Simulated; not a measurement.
# Effective band structure of BaN2 with random displacements of 0.13 Å, part 2 of 2

Wanted: the spectral function A(k,E) of BaN2 with random displacements of 0.13 Å along the parent's path. Spin–orbit coupling is left out of the bands unless a step names it.

DFT, LDA, plane-wave PAW, default files, scalar-relativistic.

So far. Step 2 (Unfolding onto the small cell): At the Fermi level the DOS is 15.71 states/eV a cell, and on the broadened curves N 2p holds 74 % of the total there.

### 3. The host crystal

System of this step: BaN2. Symmetry: C2/c, No. 15, monoclinic system. The conventional cell has a = 7.171 Å, b = 4.395 Å, c = 7.236 Å, α = 90.00°, β = 104.86°, γ = 90.00°. Ba has 10 N at 2.71 to 3.08 Å nearest. Nearest to N lie 1 N at 1.14 Å and 5 Ba at 2.71 to 3.08 Å. Farther neighbours and most contacts between anions are not listed.

The perfect host is the reference for the supercell.

input.yaml reads:

```yaml
crystal:
  lattice:
    - [3.5856, -2.1973, 0.0]
    - [3.5856, 2.1973, 0.0]
    - [-1.8562701881, 0.0, 6.9940582946]
  atoms:
    - { symbol: Ba, position: [0.1984, 0.8016, 0.75] }
    - { symbol: Ba, position: [0.8016, 0.1984, 0.25] }
    - { symbol: "N", position: [0.434, 0.148, 0.532] }
    - { symbol: "N", position: [0.852, 0.566, 0.968] }
    - { symbol: "N", position: [0.566, 0.852, 0.468] }
    - { symbol: "N", position: [0.148, 0.434, 0.032] }
kpoints:
  mp_grid: { grid: [8, 8, 4] }
  band_path:
    path:
      - [[0.0, 0.0, 0.0], [-0.350498, 0.350498, 0.0]]
      - [[-0.649502, -0.350498, 0.0], [-0.5, -0.5, 0.0], [0.0, 0.0, 0.0], [-0.5, -0.5, 0.5], [-0.675051, -0.324949, 0.5]]
      - [[-0.324949, 0.324949, 0.5], [0.0, 0.0, 0.5]]
    npoints: 11
scf:
  occupations: { method: fermi_dirac, width: 0.02 }
  n_extra_bands: 12
hamiltonian:
  xc: lda
  pseudopotentials: { kind: paw }
output:
  forces: true
  stress: true
  dos:
    projected: true
    de: 0.05
    e_range: [-30, 12]
    nscf_kmesh: { grid: [10, 10, 6] }
  fatbands: true
```

The run is started by

```console
$ dft run input.yaml --threads 2 --pin off --max-ram 6144MiB --backend cpu --events-out ev --progress --plain --runs-dir out
```

The job ended after 43 s (2 threads of Arm Neoverse N1, shared host; peak memory 0.52 GiB).

This step gave:

```
free energy                                    : -13058.1574 eV
energy at zero smearing                        : -13058.1558 eV
smearing term TS                               : 0.003312 eV
Fermi energy                                   : 9.562 eV
symmetry operations                            : 4
pressure                                       : 2.043 GPa
share of occupied states in no projected shell : 0.0358 of the occupied states in the window
DOS at the Fermi level                         : 2.957 states/eV/cell
```

Electronic bands along the path, in eV, zero at the Fermi level; # counts the bands kept:

| point | #7 | #8 | #9 | #10 | #11 | #12 | #13 | #14 |
| --- | --- | --- | --- | --- | --- | --- | --- | --- |
| Γ | -7.36 | -6.43 | -0.83 | -0.74 | -0.16 | 0.43 | 1.69 | 2.41 |
| 0.45 of the way | -6.55 | -6.51 | -0.88 | -0.30 | 0.28 | 1.09 | 1.71 | 2.03 |
| C | -6.43 | -6.35 | -1.05 | 0.11 | 0.14 | 1.03 | 2.50 | 2.58 |
| jump to C2 | -6.43 | -6.35 | -1.05 | 0.11 | 0.14 | 1.03 | 2.50 | 2.58 |
| 0.45 of the way | -6.63 | -6.25 | -1.90 | 0.44 | 0.57 | 0.91 | 2.20 | 3.34 |
| Y2 | -6.93 | -6.20 | -2.30 | 0.37 | 0.95 | 1.12 | 1.80 | 3.72 |
| 0.55 of the way | -6.62 | -6.46 | -1.09 | -0.51 | -0.20 | 0.30 | 2.50 | 2.70 |
| Γ | -7.36 | -6.43 | -0.83 | -0.74 | -0.16 | 0.43 | 1.69 | 2.41 |
| 0.45 of the way | -6.87 | -6.41 | -1.10 | -0.38 | -0.10 | 0.33 | 2.15 | 2.55 |
| M2 | -6.39 | -6.39 | -1.27 | -1.27 | 0.92 | 0.92 | 3.15 | 3.15 |
| 0.55 of the way | -6.48 | -6.48 | -0.82 | -0.82 | 0.44 | 0.44 | 3.15 | 3.15 |
| D | -6.43 | -6.43 | -0.23 | -0.23 | 0.08 | 0.08 | 3.05 | 3.05 |
| jump to D2 | -6.43 | -6.43 | -0.23 | -0.23 | 0.08 | 0.08 | 3.05 | 3.05 |
| 0.55 of the way | -6.66 | -6.66 | -0.83 | -0.83 | 0.51 | 0.51 | 2.59 | 2.59 |
| A | -6.64 | -6.64 | -0.43 | -0.43 | -0.29 | -0.29 | 1.63 | 1.63 |

Of the projections kept (Ba s, Ba p, N s, N p, not projected), the largest for each band there; the rest of the weight can lie on other orbitals:

| point | #7 | #8 | #9 | #10 | #11 | #12 | #13 | #14 |
| --- | --- | --- | --- | --- | --- | --- | --- | --- |
| Γ | N p 0.92 | N p 0.62 | N p 0.74 | N p 0.76 | N p 0.68 | N p 0.87 | Ba s 0.54 | Ba s 0.44 |
| C | N p 0.62 | N p 0.63 | N p 0.67 | N p 0.74 | N p 0.71 | N p 0.90 | not projected 0.52 | not projected 0.96 |
| C2 | N p 0.62 | N p 0.63 | N p 0.67 | N p 0.74 | N p 0.71 | N p 0.90 | not projected 0.52 | not projected 0.96 |
| Y2 | N p 0.61 | N p 0.61 | N p 0.65 | N p 0.87 | N p 0.91 | N p 0.91 | Ba s 0.51 | not projected 1.00 |
| Γ | N p 0.92 | N p 0.62 | N p 0.74 | N p 0.76 | N p 0.68 | N p 0.87 | Ba s 0.54 | Ba s 0.44 |
| M2 | N p 0.63 | N p 0.63 | N p 0.66 | N p 0.66 | N p 0.85 | N p 0.85 | not projected 0.53 | not projected 0.53 |

Maxima picked by a test of local sharpness, so broad peaks and shoulders can be missing; peaks within 0.45 eV of a curve's cut are left out. Valence peaks, by row:

| photon energy (eV) | binding energy (eV) | height (% of the maximum within 13 eV) | main shell | its share (%) |
| --- | --- | --- | --- | --- |
| 21.2 | 7.8 | 100 | N 2p | 99.77 |
| 21.2 | 6.55 | 49.26 | N 2p | 99.59 |
| 21.2 | 0.3 | 32.5 | N 2p | 99.97 |
| 100 | 28 | 13.43 | Ba 5s | 86.61 |
| 100 | 23.55 | 45.31 | N 2s | 78.97 |
| 100 | 13.5 | 23.63 | Ba 5p | 43.47 |
| 100 | 9.85 | 73.31 | N 2s | 67.84 |
| 100 | 7.8 | 100 | N 2p | 94.66 |
| 100 | 6.55 | 70.84 | N 2p | 65.65 |
| 100 | 0.3 | 31.04 | N 2p | 98.82 |
| 600 | 28 | 49.59 | Ba 5s | 97.19 |
| 600 | 23.55 | 40.35 | N 2s | 92.25 |
| 600 | 13.4 | 156.9 | Ba 5p | 96.63 |
| 600 | 9.85 | 57.57 | N 2s | 89.87 |
| 600 | 7.8 | 18.04 | N 2p | 60.62 |
| 600 | 6.5 | 32.24 | N 2s | 78.6 |
| 600 | 0.3 | 4.191 | N 2p | 84.53 |
| 1487 | 28 | 45.12 | Ba 5s | 98.47 |
| 1487 | 23.55 | 16.92 | N 2s | 87.55 |
| 1487 | 13.4 | 156.8 | Ba 5p | 98.72 |
| 1487 | 9.85 | 24.13 | N 2s | 85.35 |
| 1487 | 7.8 | 5.372 | N 2s | 39.44 |
| 1487 | 6.5 | 12.36 | N 2s | 81.63 |
| 5415 | 28 | 63.84 | Ba 5s | 99.27 |
| 5415 | 23.6 | 8.151 | N 2s | 67.95 |
| 5415 | 13.4 | 156.8 | Ba 5p | 99.36 |
| 5415 | 9.9 | 11.12 | N 2s | 69.42 |
| 5415 | 6.5 | 5.639 | N 2s | 67.25 |

Recipe: projected DOS times atomic cross section and asymmetry factor (linear light, 0° from the polarisation), occupied states only, Fermi edge at 300 K, a Lorentzian width of 0.1 eV growing by 0.05 eV per eV of binding energy, and a resolution of 0.3 eV. Curves are cut 10 eV under the photon energy, above any shell that the free atom's threshold puts out of reach, or at the lower edge of the window: 8.8 eV at 21.2 eV, 29.6 eV at 100 eV, 29.6 eV at 600 eV, 29.6 eV at 1486.7 eV and 29.6 eV at 5414.7 eV. Matrix elements of the solid and inelastic losses aren't modelled, nor non-dipole terms, which matter above 3 keV.

Share of each shell in the spectrum's area (%), by photon energy:

| shell | 21.2 eV | 100 eV | 600 eV | 1486.7 eV | 5414.7 eV |
| --- | --- | --- | --- | --- | --- |
| Ba 5s | 0.0 | 5.3 | 18.3 | 22.0 | 31.5 |
| Ba 5p | 0.0 | 3.8 | 45.7 | 60.7 | 61.5 |
| N 2s | 0.0 | 34.6 | 30.0 | 15.6 | 5.9 |
| N 2p | 99.8 | 56.1 | 5.4 | 1.0 | 0.1 |

Cross sections used, in Mb an electron:

| shell | 21.2 eV | 100 eV | 600 eV | 1486.7 eV | 5414.7 eV |
| --- | --- | --- | --- | --- | --- |
| Ba 5s | - | 0.064 | 0.0064 | 0.0014 | 1.3e-4 |
| Ba 5p | - | 0.047 | 0.0059 | 0.0014 | 9.2e-5 |
| N 2s | - | 0.23 | 0.0060 | 5.8e-4 | 1.4e-5 |
| N 2p | 3.1 | 0.17 | 6.8e-4 | 2.8e-5 | 1.8e-7 |

At the Fermi level the DOS is 2.96 states/eV a cell, and on the broadened curves N 2p holds 74 % of the total there.

### 4. Another try

In this try the input is made faulty on purpose, to show what that does.

This step: DFT, LDA, plane-wave PAW, default files, scalar-relativistic; changed: hamiltonian.hubbard = {"sites": [{"species": "N", "l": "p", "u_eff": 20.0}]}, scf.max_iter = 80.

System of this step: BaN2. The cell holds 24 atoms: 8 Ba and 16 N. Its edges and angles: a = 7.171 Å, b = 8.466 Å, c = 8.466 Å, α = 62.5°, β = 77.3°, γ = 77.3°. It derives from BaN2. How the cell was made: thermal; rms displacement (Å): 0.13.

input.yaml reads:

```yaml
crystal:
  lattice:
    - [-7.1712, 0.0, 0.0]
    - [-1.8562701881, -4.3946, 6.9940582946]
    - [-1.8562701881, 4.3946, 6.9940582946]
  atoms:
    - { symbol: Ba, position: [0.9998841412, 0.4714163195, 0.2935739308] }
    - { symbol: Ba, position: [0.9980396084, 0.9680367336, 0.7767097467] }
    - { symbol: Ba, position: [0.5123408654, 0.2265313993, 0.512754107] }
    - { symbol: Ba, position: [0.4899183796, 0.7253690084, 0.0260075967] }
    - { symbol: Ba, position: [0.0100368899, 0.5286401527, 0.7084612826] }
    - { symbol: Ba, position: [0.0087568461, 0.0207824335, 0.2294154531] }
    - { symbol: Ba, position: [0.5087455529, 0.2701847203, 0.9644980756] }
    - { symbol: Ba, position: [0.4870016477, 0.7864150083, 0.4640398045] }
    - { symbol: "N", position: [0.1905421638, 0.6017366636, 0.9151647914] }
    - { symbol: "N", position: [0.2213380879, 0.0773032547, 0.4362938445] }
    - { symbol: "N", position: [0.7109888141, 0.3386577235, 0.1951722061] }
    - { symbol: "N", position: [0.7295615001, 0.8405480096, 0.7085885074] }
    - { symbol: "N", position: [0.7881344486, 0.808383588, 0.1530334573] }
    - { symbol: "N", position: [0.8145216711, 0.3095001234, 0.674629787] }
    - { symbol: "N", position: [0.2853785277, 0.5786387566, 0.3847899467] }
    - { symbol: "N", position: [0.2892064167, 0.065173042, 0.9139148313] }
    - { symbol: "N", position: [0.8076017137, 0.4218249456, 0.0525663682] }
    - { symbol: "N", position: [0.7776973358, 0.9167178744, 0.5626066701] }
    - { symbol: "N", position: [0.2819624423, 0.1784862292, 0.3033949528] }
    - { symbol: "N", position: [0.2950756612, 0.6787746574, 0.7939260508] }
    - { symbol: "N", position: [0.187240984, 0.1916604783, 0.8510422243] }
    - { symbol: "N", position: [0.2051157379, 0.7191987591, 0.3200988515] }
    - { symbol: "N", position: [0.7091619995, 0.9635563246, 0.0614484302] }
    - { symbol: "N", position: [0.7178642784, 0.4361004862, 0.5972235073] }
kpoints:
  mp_grid: { grid: [4, 4, 4] }
scf:
  occupations: { method: fermi_dirac, width: 0.02 }
  n_extra_bands: 22
  max_iter: 80
hamiltonian:
  xc: lda
  pseudopotentials: { kind: paw }
  hubbard: { sites: [{ species: "N", l: p, u_eff: 20.0 }] }
output:
  forces: true
  stress: true
  eigenstates:
    kpoints:
      - [0.0, 0.0, 0.0]
      - [0.0, -0.175249, 0.175249]
      - [0.0, -0.350498, 0.350498]
      - [0.0, 0.474253, -0.474253]
      - [0.0, 0.299004, -0.299004]
      - [0.0, -0.149502, 0.149502]
      # [... 10 more points ...]
      - [0.0, 0.175051, -0.175051]
      - [0.0, 0.3375255, -0.3375255]
    e_range: [-7.0, 6.0]
    unfold: { supercell_matrix: [[-1, -1, 0], [1, -1, 1], [-1, 1, 1]] }
```

Wall time 16 min (2 threads); peak memory 2 GiB.

Residual by cycle:

cycle, log10 residual and a bar from the least value:
```
        1        1.4 ##############################
        5        0.7 #########################
        8        0.8 ##########################
       12        0.6 #########################
       16       -1.2 ##############
       19       -2.9 ###
       23       -3.5 
       26       -3.4 
       30       -1.9 ##########
       34       -2.8 ####
       37       -2.4 ######
       41       -2.3 #######
```

The run was cut off at its time limit.

After 41 cycles the residual stands at 0.0052.

The fault put into the input: an enormous or negative U (hamiltonian.hubbard).

### 5. What came out

| Quantity | Value |
| --- | --- |
| least gap of the main run, on its meshes and path | under 0.05 eV or none |
| weight of the stored levels near the edges (6 eV each way at most) held by levels of under half a state | 50 %, in 23.4 levels a point |
| strongest listed peak within 13 eV of the zero, at 1486.7 eV | 9.8 eV binding, mostly N 2s |
| strongest listed peak within 13 eV of the zero, at 21.2 eV | 7.9 eV binding, mostly N 2p |

In BaN2 with random displacements of 0.13 Å, 12 % of the unfolded weight of the stored levels near the edges (6 eV each way at most) lies in levels of weight 0.8 or more, which follow one band of the small cell, and 50 % in levels under 0.5 (counting the strongest levels, 40 or so a point); close or degenerate levels can share a band's weight without a visible splitting, and the cell has no clear gap on its mesh. At 1486.7 eV the valence spectrum has its highest listed peak within 13 eV at 9.8 eV (N 2s), and the deeper Ba 5p line at 13.4 eV is higher still (without the spin–orbit splitting that a measurement shows). The shell named is the one with most of the intensity, cross sections included, not always the one with most states there. Spin–orbit coupling is left out, which matters for the heavy atoms here. Point labels of the unfolded spectra are those of the small cell's ideal zone; band tables of other cells use their own zones, and a strained cell shifts the points a little. One cell of 24 atoms and one direction of each star were sampled; over many such cells the split levels would merge into broadened bands.

[Logs are printed without paths, hosts, clocks, repeated set-up lines and the standing remarks that a program may print on its own settings, such as how far it seeks lower states.]

[Hosts, paths, dates, database ids (printed as entryN), source tags and the programs' standing remarks are cut or masked in the printed files.]

[Maps of the electrostatic potential energy from the program leave out the sawtooth potential of an applied field or a dipole correction, so their vacuum need not be flat; work functions include it.]
